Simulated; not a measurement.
## W_C (0) in a 128-atom cell of C (Fd-3m)

Aim: the structure, spin and electronic states of W_C in C (Fd-3m) with charge 0. The model is a cell of 128 host atoms with 1 C taken out and 1 W put in.

Main program and level: unnamed code; plane-wave PAW DFT, PBEsol; relaxation and single points of a defect supercell.

## 1. Starting point

The cell holds 128 atoms: 127 C and 1 W. Cell: a = 10.052 Å, b = 10.052 Å, c = 10.052 Å, α = 60.0°, β = 60.0°, γ = 60.0°. It derives from C (space group Fd-3m). Nearest the centre at fractional (0.500, 0.500, 0.500): W85 at 0.00 Å, C86 at 1.54 Å, C54 at 1.54 Å, C78 at 1.54 Å, C84 at 1.54 Å, C53 at 2.51 Å, C55 at 2.51 Å, C83 at 2.51 Å.

The host's dielectric constants go in as inputs: 5.87 for the electrons alone, 5.87 with the ions, from a response run on this crystal (DFPT, PBEsol) at that run's own cell.

The cell's shortest repeat is 10.1 Å.

## 2. Geometry, PBEsol

Random displacements of about 0.05 Å break the site symmetry at the start, so that the relaxation can reach a distorted minimum if there is one. Forces are taken at one point at (¼, ¼, ¼).

q0.relax/input.yaml reads:

```yaml
crystal:
  lattice:
    - [0.0, 1.77688093, 1.77688093]
    - [1.77688093, 0.0, 1.77688093]
    - [1.77688093, 1.77688093, 0.0]
  atoms:
    - { symbol: C, position: [0.0, 0.0, 0.0] }
    - { symbol: C, position: [0.25, 0.25, 0.25] }
  supercell: [4, 4, 4]
  defects: [{ substitution: { at: 84, symbol: W } }]
basis:
  ecutwfc: 420
  xc_grid: 2
hamiltonian:
  xc: pbesol
  pseudopotentials: { kind: paw, paw: { folder: soft_1 }, xc_functional: pbe }
kpoints:
  mp_grid: { grid: [1, 1, 1], shift: [0.25, 0.25, 0.25] }
scf:
  occupations: { method: fixed }
  max_iter: 100
output:
  forces: true
  charged_corrections: { epsilon: 5.87, static_epsilon: 5.87 }
relax:
  f_tol: 0.02
  max_steps: 80
  random_displacement: { amplitude: 0.05, seed: 2000 }
checkpoint:
  write: "../q0.relax.run"
  compress: false
  write_wavefunctions: true
  write_every: 100000
```

Started as:

```bash
$ dft run input.yaml --threads 4 --pin off --max-ram 7536MiB --backend cpu --events-out ev --progress --plain --runs-dir out
```

Numbers of over 12 decimals in the logs are rounded to 6 here.

The log of the run:

```text
[... repeated set-up lines and file paths are left out, and long positions are rounded to six places ...]
Engine: dft, aarch64-unknown-linux-gnu
Pseudopotentials: kind: paw
Pseudopotential: C, paw, valence charge 4, recommended cutoff 420 eV (normal), soft_1/C.paw
Pseudopotential: W, paw, valence charge 14, recommended cutoff 420 eV (normal), soft_1/W.paw
Functional definition: PBEsol
  exchange = pbesol_x
  correlation = pbesol_c
Crystal: 128 atoms, lattice volume = 718.100 Å³
Basis set: ecut = 420 eV, 14163 PW (Γ), exchange–correlation on 144×144×144 points (8 copies of the dense FFT grid, shifted against one another)
Bands: 389, of which v1, the nominal top of the filled ones, is band 261 counted from 1 (260 counted from 0)
Symmetry: 1 space group operations
k-points: 1
Non-local potential: C, projectors of the file, l = 0: 2, l = 1: 2, l = 2: 1
Non-local potential: W, projectors of the file, l = 0: 3, l = 1: 2, l = 2: 2, l = 3: 1
PAW form: soft (Blöchl's): semilocal exchange-correlation on the pseudo side does not see the compensation charge
PAW frozen core: C, regenerated for the run's functional, and the local potential with it (the file was generated under x = pbe(κ = 0.804, μ = 0.219515), c = pbe(β = 0.066725))
PAW frozen core: W, regenerated for the run's functional, and the local potential with it (the file was generated under x = pbe(κ = 0.804, μ = 0.219515), c = pbe(β = 0.066725))
PAW one-centre angular grid: C, 110 points (default); XC on 64 Gauss nodes
PAW one-centre angular grid: W, 590 points (default); XC on 64 Gauss nodes
Initial density: superposition of atomic densities (chi_scale 0.1, normalization cell, long waves kept (reshape's long-wave potential 0.07 eV rms))
Initial wavefunctions: pseudopotential atomic-orbital guess
Functional: x = pbesol(κ = 0.804, μ = 0.123457), c = pbesol(β = 0.046)
SCF iter   1: F=—  HF=-41589.563652 eV  |F-HF|=—  |Δ(HF+E_count)|=         —  Δρ=1.46e-1  dr2=1.23e2  ethr=3.10e-3  ⟨swp⟩=5.0  Hψ=1315  notcnv=0  defer=121
preconditioner: auto → Resta (q_TF=auto, 2.587 Å⁻¹)  ε∞=4.4  [insulator: Δε(μ)=0.167 eV  Ē_g=17.126 eV  n_scr=180 (ndim 8)  ℏωp=31.4 eV  f_vac=0.000  ε∞_Penn≈4.4]
SCF iter   2: F=—  HF=-41557.060070 eV  |F-HF|=—  |Δ(HF+E_count)|=    3.25e1  Δρ=7.91e-2  dr2=3.29e1  ethr=3.10e-3  ⟨swp⟩=3.0  Hψ=670  notcnv=0  defer=124
SCF iter   3: F=—  HF=-41546.466249 eV  |F-HF|=—  |Δ(HF+E_count)|=    1.06e1  Δρ=3.07e-2  dr2=5.30e0  ethr=3.10e-3  ⟨swp⟩=3.0  Hψ=666  notcnv=0  defer=121
SCF iter   4: F=—  HF=-41544.986480 eV  |F-HF|=—  |Δ(HF+E_count)|=    1.48e0  Δρ=1.55e-2  dr2=1.08e0  ethr=1.02e-3  ⟨swp⟩=3.0  Hψ=533  notcnv=0  defer=126
SCF iter   5: F=—  HF=-41545.299741 eV  |F-HF|=—  |Δ(HF+E_count)|=   3.13e-1  Δρ=2.04e-2  dr2=1.95e0  ethr=2.07e-4  ⟨swp⟩=3.0  Hψ=662  notcnv=0  defer=126
SCF iter   6: F=—  HF=-41544.956468 eV  |F-HF|=—  |Δ(HF+E_count)|=   3.43e-1  Δρ=1.57e-2  dr2=1.16e0  ethr=2.07e-4  ⟨swp⟩=3.0  Hψ=531  notcnv=0  defer=126
SCF iter   7: F=—  HF=-41544.797416 eV  |F-HF|=—  |Δ(HF+E_count)|=   1.59e-1  Δρ=1.01e-2  dr2=5.18e-1  ethr=2.07e-4  ⟨swp⟩=2.0  Hψ=530  notcnv=0  defer=121
SCF iter   8: F=—  HF=-41544.795187 eV  |F-HF|=—  |Δ(HF+E_count)|=   2.23e-3  Δρ=9.18e-3  dr2=4.10e-1  ethr=9.91e-5  ⟨swp⟩=1.0  Hψ=397  notcnv=0  defer=121
SCF iter   9: F=—  HF=-41544.752643 eV  |F-HF|=—  |Δ(HF+E_count)|=   4.25e-2  Δρ=7.38e-3  dr2=2.72e-1  ethr=7.85e-5  ⟨swp⟩=2.0  Hψ=269  notcnv=0  defer=121
SCF iter  10: F=—  HF=-41544.751548 eV  |F-HF|=—  |Δ(HF+E_count)|=   1.10e-3  Δρ=7.73e-3  dr2=2.91e-1  ethr=5.20e-5  ⟨swp⟩=1.0  Hψ=268  notcnv=0  defer=121
SCF iter  11: F=—  HF=-41544.765788 eV  |F-HF|=—  |Δ(HF+E_count)|=   1.42e-2  Δρ=8.34e-3  dr2=3.38e-1  ethr=5.20e-5  ⟨swp⟩=1.0  Hψ=268  notcnv=0  defer=121
SCF iter  12: F=—  HF=-41544.749701 eV  |F-HF|=—  |Δ(HF+E_count)|=   1.61e-2  Δρ=5.77e-3  dr2=1.63e-1  ethr=5.20e-5  ⟨swp⟩=1.0  Hψ=268  notcnv=0  defer=121
SCF iter  13: F=—  HF=-41544.751556 eV  |F-HF|=—  |Δ(HF+E_count)|=   1.85e-3  Δρ=8.04e-3  dr2=3.14e-1  ethr=3.12e-5  ⟨swp⟩=2.0  Hψ=269  notcnv=0  defer=121
SCF iter  14: F=—  HF=-41544.747034 eV  |F-HF|=—  |Δ(HF+E_count)|=   4.52e-3  Δρ=2.89e-3  dr2=4.07e-2  ethr=3.12e-5  ⟨swp⟩=1.0  Hψ=268  notcnv=0  defer=121
SCF iter  15: F=—  HF=-41544.746738 eV  |F-HF|=—  |Δ(HF+E_count)|=   2.95e-4  Δρ=2.51e-3  dr2=3.04e-2  ethr=7.81e-6  ⟨swp⟩=1.0  Hψ=268  notcnv=0  defer=121
SCF iter  16: F=—  HF=-41544.746292 eV  |F-HF|=—  |Δ(HF+E_count)|=   4.46e-4  Δρ=1.11e-3  dr2=6.07e-3  ethr=5.83e-6  ⟨swp⟩=1.0  Hψ=268  notcnv=0  defer=121
SCF iter  17: F=—  HF=-41544.745570 eV  |F-HF|=—  |Δ(HF+E_count)|=   7.23e-4  Δρ=9.54e-4  dr2=4.37e-3  ethr=1.16e-6  ⟨swp⟩=1.0  Hψ=268  notcnv=0  defer=121
SCF iter  18: F=—  HF=-41544.745512 eV  |F-HF|=—  |Δ(HF+E_count)|=   5.80e-5  Δρ=3.28e-4  dr2=5.19e-4  ethr=8.38e-7  ⟨swp⟩=1.0  Hψ=268  notcnv=0  defer=121
SCF iter  19: F=—  HF=-41544.745506 eV  |F-HF|=—  |Δ(HF+E_count)|=   5.99e-6  Δρ=1.15e-4  dr2=6.35e-5  ethr=9.94e-8  ⟨swp⟩=1.0  Hψ=268  notcnv=0  defer=121
SCF iter  20: F=-41544.745501 eV  HF=-41544.745505 eV  |F-HF|=3.30e-6  |Δ(HF+E_count)|=   9.14e-7  Δρ=3.15e-5  dr2=4.71e-6  ethr=1.92e-9  ⟨swp⟩=3.0  Hψ=802  notcnv=0
SCF 1 converged in 20 iterations: F = -41544.745501 eV  dr2 = 4.71e-6
  greatest PAW one-centre occupation: 1.000 electrons in one spin orbital (limit 2), on the W atom at site 84 (counted from 0), in its partial waves of l = 1
relax step   1: F+E_penalty+E_count = -41544.74550137 eV  Δ(F+E_penalty+E_count) = +0.000e0 eV  max|allowed force component| = 1.907e1 eV/Å  Δτ_max = 0.0000 Å  (20 SCF iters, dr2 threshold 1.00e-5 eV, accepted)
[... the SCF cycles and remarks between the steps are left out from here to the last step ...]
relax step   2: F+E_penalty+E_count = -41561.90070833 eV  Δ(F+E_penalty+E_count) = -1.716e1 eV  max|allowed force component| = 6.360e0 eV/Å  Δτ_max = 0.1910 Å  (19 SCF iters, dr2 threshold 1.00e-4 eV, accepted)
relax step   3: F+E_penalty+E_count = -41566.36414730 eV  Δ(F+E_penalty+E_count) = -4.463e0 eV  max|allowed force component| = 6.560e-1 eV/Å  Δτ_max = 0.1452 Å  (30 SCF iters, dr2 threshold 1.00e-4 eV, accepted)
relax step   4: F+E_penalty+E_count = -41566.40165166 eV  Δ(F+E_penalty+E_count) = -3.750e-2 eV  max|allowed force component| = 3.818e-1 eV/Å  Δτ_max = 0.0433 Å  (37 SCF iters, dr2 threshold 2.69e-5 eV, accepted)
relax step   5: F+E_penalty+E_count = -41566.40537395 eV  Δ(F+E_penalty+E_count) = -3.722e-3 eV  max|allowed force component| = 1.649e-1 eV/Å  Δτ_max = 0.0380 Å  (33 SCF iters, dr2 threshold 9.11e-6 eV, accepted)
[...]
SCF iter  10: F=—  HF=-41566.415312 eV  |F-HF|=—  |Δ(HF+E_count)|=   7.53e-3  Δρ=1.02e-2  dr2=4.48e-1  ethr=1.58e-6  ⟨swp⟩=2.0  Hψ=269  notcnv=0  defer=121
SCF iter  11: F=—  HF=-41566.416406 eV  |F-HF|=—  |Δ(HF+E_count)|=   1.09e-3  Δρ=1.19e-2  dr2=6.13e-1  ethr=1.58e-6  ⟨swp⟩=1.0  Hψ=268  notcnv=0  defer=121
SCF iter  12: F=—  HF=-41566.418469 eV  |F-HF|=—  |Δ(HF+E_count)|=   2.06e-3  Δρ=1.27e-2  dr2=7.01e-1  ethr=1.58e-6  ⟨swp⟩=1.0  Hψ=268  notcnv=0  defer=121
SCF iter  13: F=—  HF=-41566.420111 eV  |F-HF|=—  |Δ(HF+E_count)|=   1.64e-3  Δρ=1.29e-2  dr2=7.27e-1  ethr=1.58e-6  ⟨swp⟩=1.0  Hψ=268  notcnv=0  defer=121
SCF iter  14: F=—  HF=-41566.417812 eV  |F-HF|=—  |Δ(HF+E_count)|=   2.30e-3  Δρ=1.25e-2  dr2=6.77e-1  ethr=1.58e-6  ⟨swp⟩=1.0  Hψ=268  notcnv=0  defer=121
SCF iter  15: F=—  HF=-41566.421510 eV  |F-HF|=—  |Δ(HF+E_count)|=   3.70e-3  Δρ=1.31e-2  dr2=7.42e-1  ethr=1.58e-6  ⟨swp⟩=2.0  Hψ=269  notcnv=0  defer=121
SCF iter  16: F=—  HF=-41566.418434 eV  |F-HF|=—  |Δ(HF+E_count)|=   3.08e-3  Δρ=1.27e-2  dr2=6.96e-1  ethr=1.58e-6  ⟨swp⟩=1.0  Hψ=268  notcnv=0  defer=121
SCF iter  17: F=—  HF=-41566.414470 eV  |F-HF|=—  |Δ(HF+E_count)|=   3.96e-3  Δρ=8.48e-4  dr2=3.01e-3  ethr=1.58e-6  ⟨swp⟩=1.0  Hψ=268  notcnv=0  defer=121
SCF iter  18: F=—  HF=-41566.414427 eV  |F-HF|=—  |Δ(HF+E_count)|=   4.30e-5  Δρ=1.74e-3  dr2=1.30e-2  ethr=5.77e-7  ⟨swp⟩=1.0  Hψ=268  notcnv=0  defer=121  recentre
SCF iter  19: F=—  HF=-41566.414416 eV  |F-HF|=—  |Δ(HF+E_count)|=   1.05e-5  Δρ=1.56e-3  dr2=1.05e-2  ethr=5.77e-7  ⟨swp⟩=1.0  Hψ=268  notcnv=0  defer=121
SCF iter  20: F=—  HF=-41566.414379 eV  |F-HF|=—  |Δ(HF+E_count)|=   3.69e-5  Δρ=4.35e-4  dr2=7.70e-4  ethr=5.77e-7  ⟨swp⟩=1.0  Hψ=268  notcnv=0  defer=121
SCF iter  21: F=—  HF=-41566.414366 eV  |F-HF|=—  |Δ(HF+E_count)|=   1.29e-5  Δρ=1.76e-3  dr2=1.34e-2  ethr=1.47e-7  ⟨swp⟩=1.0  Hψ=268  notcnv=0  defer=121  recentre
SCF iter  22: F=—  HF=-41566.414657 eV  |F-HF|=—  |Δ(HF+E_count)|=   2.91e-4  Δρ=7.00e-3  dr2=2.13e-1  ethr=1.47e-7  ⟨swp⟩=1.0  Hψ=268  notcnv=0  defer=121
SCF iter  23: F=—  HF=-41566.416337 eV  |F-HF|=—  |Δ(HF+E_count)|=   1.68e-3  Δρ=1.17e-2  dr2=5.97e-1  ethr=1.47e-7  ⟨swp⟩=1.0  Hψ=268  notcnv=0  defer=121  recentre
SCF iter  24: F=—  HF=-41566.414447 eV  |F-HF|=—  |Δ(HF+E_count)|=   1.89e-3  Δρ=3.41e-3  dr2=5.04e-2  ethr=1.47e-7  ⟨swp⟩=1.0  Hψ=268  notcnv=0  defer=121
SCF iter  25: F=—  HF=-41566.414379 eV  |F-HF|=—  |Δ(HF+E_count)|=   6.82e-5  Δρ=7.83e-4  dr2=2.65e-3  ethr=1.47e-7  ⟨swp⟩=1.0  Hψ=268  notcnv=0  defer=121
SCF iter  26: F=—  HF=-41566.414338 eV  |F-HF|=—  |Δ(HF+E_count)|=   4.09e-5  Δρ=4.58e-4  dr2=9.08e-4  ethr=1.47e-7  ⟨swp⟩=1.0  Hψ=268  notcnv=0  defer=121
SCF iter  27: F=—  HF=-41566.414413 eV  |F-HF|=—  |Δ(HF+E_count)|=   7.48e-5  Δρ=3.27e-3  dr2=4.63e-2  ethr=1.47e-7  ⟨swp⟩=1.0  Hψ=268  notcnv=0  defer=121  recentre
SCF iter  28: F=—  HF=-41566.414361 eV  |F-HF|=—  |Δ(HF+E_count)|=   5.26e-5  Δρ=8.15e-4  dr2=2.88e-3  ethr=1.47e-7  ⟨swp⟩=1.0  Hψ=268  notcnv=0  defer=121
SCF iter  29: F=—  HF=-41566.414323 eV  |F-HF|=—  |Δ(HF+E_count)|=   3.79e-5  Δρ=2.73e-4  dr2=3.25e-4  ethr=1.47e-7  ⟨swp⟩=1.0  Hψ=268  notcnv=0  defer=121
SCF iter  30: F=—  HF=-41566.414317 eV  |F-HF|=—  |Δ(HF+E_count)|=   5.33e-6  Δρ=5.37e-5  dr2=1.27e-5  ethr=6.23e-8  ⟨swp⟩=1.0  Hψ=268  notcnv=0  defer=121
SCF iter  31: F=—  HF=-41566.413661 eV  |F-HF|=—  |Δ(HF+E_count)|=   6.56e-4  Δρ=1.15e-4  dr2=5.77e-5  ethr=2.44e-9  ⟨swp⟩=1.0  Hψ=268  notcnv=0  defer=121
SCF iter  32: F=—  HF=-41566.413661 eV  |F-HF|=—  |Δ(HF+E_count)|=   5.68e-8  Δρ=3.71e-5  dr2=5.98e-6  ethr=2.44e-9  ⟨swp⟩=1.0  Hψ=268  notcnv=0  defer=121
SCF iter  33: F=—  HF=-41566.413661 eV  |F-HF|=—  |Δ(HF+E_count)|=   1.78e-9  Δρ=1.03e-5  dr2=4.59e-7  ethr=1.15e-9  ⟨swp⟩=1.0  Hψ=268  notcnv=0  defer=121
SCF iter  34: F=—  HF=-41566.413661 eV  |F-HF|=—  |Δ(HF+E_count)|=   2.36e-9  Δρ=1.70e-5  dr2=1.25e-6  ethr=8.80e-11  ⟨swp⟩=1.0  Hψ=268  notcnv=0  defer=121
SCF iter  35: F=—  HF=-41566.413661 eV  |F-HF|=—  |Δ(HF+E_count)|=   1.14e-9  Δρ=8.04e-6  dr2=2.81e-7  ethr=8.80e-11  ⟨swp⟩=1.0  Hψ=268  notcnv=0  defer=121
SCF iter  36: F=—  HF=-41566.413661 eV  |F-HF|=—  |Δ(HF+E_count)|=  5.02e-10  Δρ=1.35e-5  dr2=7.92e-7  ethr=5.38e-11  ⟨swp⟩=1.0  Hψ=268  notcnv=0  defer=121  recentre
SCF iter  37: F=-41566.413661 eV  HF=-41566.413661 eV  |F-HF|=1.05e-8  |Δ(HF+E_count)|=  8.66e-10  Δρ=1.93e-6  dr2=1.62e-8  ethr=1.92e-11  ⟨swp⟩=2.0  Hψ=668  notcnv=0
SCF 10 converged in 37 iterations: F = -41566.413661 eV  dr2 = 1.62e-8
relax step  10: F+E_penalty+E_count = -41566.41366124 eV  Δ(F+E_penalty+E_count) = -7.530e-4 eV  max|allowed force component| = 4.257e-3 eV/Å  Δτ_max = 0.0016 Å  (37 SCF iters, accepted)
NSCF: frozen V_eff on 1 k-points
the band table was solved once a step of the walk had ended and its energy, with any forces and stress, was formed, with the checks that follow a solve (1836 applications of the Hamiltonian). They found nothing against the state; [...]
SCF converged after 37 iterations
Free energy (F): -41566.413661 eV
Harris-Foulkes:  -41566.413661 eV  (|F-HF|=1.05e-8)
Internal energy: -41566.413661 eV  (E = F + TS)
E sigma→0 (E₀):  -41566.413661 eV
Fermi energy:    15.945560 eV
--- Per-component energies (eV) ---
  E_band       = 2277.913693
  E_kinetic    = 11939.741491
  E_local      = -7750.821659  (includes V_loc(G=0)·N_el)
  E_nonlocal   = 2905.303187
  E_hartree    = 2037.295975
  E_xc         = -6312.275824
  E_vxc        = -7723.046376  (∫ρ·V_xc dr)
  E_paw        = -20662.419065  (= ΣΔE_a)
  E_vpaw       = -1167.857660  (= ΣTr[D̂ρ^β])
  E_aug_tail   = 0.002754  (compensation charges beyond the density's cutoff)
  E_ewald      = -23726.142140
  E_core_change = 2.901620  (= ΣΔE_core)
  E_smearing   = -0.000000  (= −TS)
  E_closure    = 0.000000  (closes the sum)
  Σ components = -41566.413661   (vs F -41566.413661, Δ=0.00e0)
--- Forces (eV/Å), atoms counted from 1 ---
  atom   1  C     -0.00034523    -0.00004185    -0.00058515
  atom   2  C     -0.00038362    -0.00016313     0.00008831
  [... 50 atoms left out ...]
  atom  53  C     -0.00083671     0.00018634     0.00008588
  atom  54  C      0.00190145    -0.00006591    -0.00147787
  atom  55  C      0.00240925     0.00005595    -0.00164217
  [... 5 atoms left out ...]
  atom  61  C      0.00217091    -0.00167790    -0.00060904
  [... 16 atoms left out ...]
  atom  78  C     -0.00104549     0.00120441     0.00053544
  atom  79  C      0.00047715     0.00150571    -0.00161783
  [... 4 atoms left out ...]
  atom  84  C     -0.00129025     0.00152021    -0.00116545
  atom  85  W     -0.00284013    -0.00185412     0.00425648
  atom  86  C     -0.00091813     0.00070433    -0.00133680
  atom  87  C      0.00174359     0.00086070     0.00098123
  [... 41 atoms left out ...]
  max |Σ_I F_I| component: 1.13e-5 eV/Å
--- Band table (eV) ---
  k-point 0: bands = ["-57.4250", "-22.3161", "-22.3047", "-22.3046", [... 381 left out ...] "24.7614", "24.7620", "24.7970", "24.8468"]
--- Relaxed structure (10 steps of the walk, 8 accepted, 0 SCFs on fresh bases) ---
  F+E_penalty+E_count = -41566.41366124 eV   max|allowed force component| = 4.257e-3 eV/Å
  atoms:
    - { symbol: C, position: [-7.414289363719737e-5, 0.000119, -0.000161] }
    - { symbol: C, position: [0.062455, 0.062648, 0.062371] }
    [... 50 atoms left out ...]
    - { symbol: C, position: [0.242269, 0.501096, 0.501228] }
    - { symbol: C, position: [0.273104, 0.575761, 0.576123] }
    - { symbol: C, position: [0.242559, 0.501143, 0.755320] }
    [... 5 atoms left out ...]
    - { symbol: C, position: [0.242956, 0.755304, 0.500785] }
    [... 16 atoms left out ...]
    - { symbol: C, position: [0.576218, 0.273288, 0.575482] }
    - { symbol: C, position: [0.500880, 0.243138, 0.755026] }
    [... 4 atoms left out ...]
    - { symbol: C, position: [0.575560, 0.576408, 0.273036] }
    - { symbol: W, position: [0.498955, 0.499141, 0.498906] }
    - { symbol: C, position: [0.574680, 0.574875, 0.574584] }
    - { symbol: C, position: [0.500877, 0.501537, 0.754754] }
    [... 41 atoms left out ...]
```

Run time: 4.4 min. Hardware: 4 threads of Arm Neoverse V2, shared host; peak memory 1.9 GiB.

Relaxation path:

| step | energy less that of the first step (eV) | largest force component (eV/Å) |
| --- | --- | --- |
| 1 | 0.0000 | 19.0744 |
| 2 | -17.1552 | 6.3602 |
| 3 | -21.6186 | 0.6560 |
| 4 | -21.6562 | 0.3818 |
| 5 | -21.6599 | 0.1649 |
| 6 | -21.6674 | 0.0445 |
| 7 | -21.6673 | 0.0509 |
| 8 | -21.6674 | 0.0443 |
| 9 | -21.6673 | 0.0510 |
| 10 | -21.6682 | 0.0043 |

Relaxation steps 7, 9 were tried and not accepted.

The atoms that moved most (Å, from the sites as typed, ahead of the random displacement):

| atom | dx | dy | dz | length |
| --- | --- | --- | --- | --- |
| C78 | -0.186 | 0.191 | -0.182 | 0.323 |
| C54 | 0.191 | -0.182 | -0.186 | 0.323 |
| C84 | -0.182 | -0.186 | 0.191 | 0.323 |
| C86 | 0.174 | 0.174 | 0.174 | 0.301 |
| C53 | 0.017 | -0.045 | -0.048 | 0.068 |
| C77 | -0.048 | 0.017 | -0.045 | 0.068 |
| C83 | -0.045 | -0.048 | 0.017 | 0.067 |
| C91 | -0.014 | -0.045 | 0.046 | 0.066 |

The largest force component ends at 0.0043 eV/Å, within the tolerance of 0.02 eV/Å. The energy fell by 21.67 eV, counted from the randomly displaced start.

Neighbours of W85 at the end:

| atom | distance (Å) |
| --- | --- |
| C54 | 1.854 |
| C78 | 1.854 |
| C84 | 1.854 |
| C86 | 1.864 |
| C77 | 2.559 |
| C53 | 2.559 |
| C83 | 2.559 |
| C79 | 2.574 |
| C61 | 2.574 |
| C115 | 2.574 |
| C55 | 2.577 |
| C109 | 2.578 |
| C91 | 2.578 |
| C87 | 2.594 |
| C93 | 2.594 |
| C117 | 2.594 |

[end of part 1 of 2]

[Logs are printed without paths, hosts, clocks, repeated set-up lines and the standing remarks that a program may print on its own settings, such as how far it seeks lower states.]

[Hosts, paths, dates, database ids (printed as entryN), source tags and the programs' standing remarks are cut or masked in the printed files.]

[A defect's name tells the site on which it was built; relaxed atoms can leave that site.]

[For some hosts the program warned that the k-mesh of the response run may be too coarse for force constants and the static dielectric constant; such warnings are not shown here.]
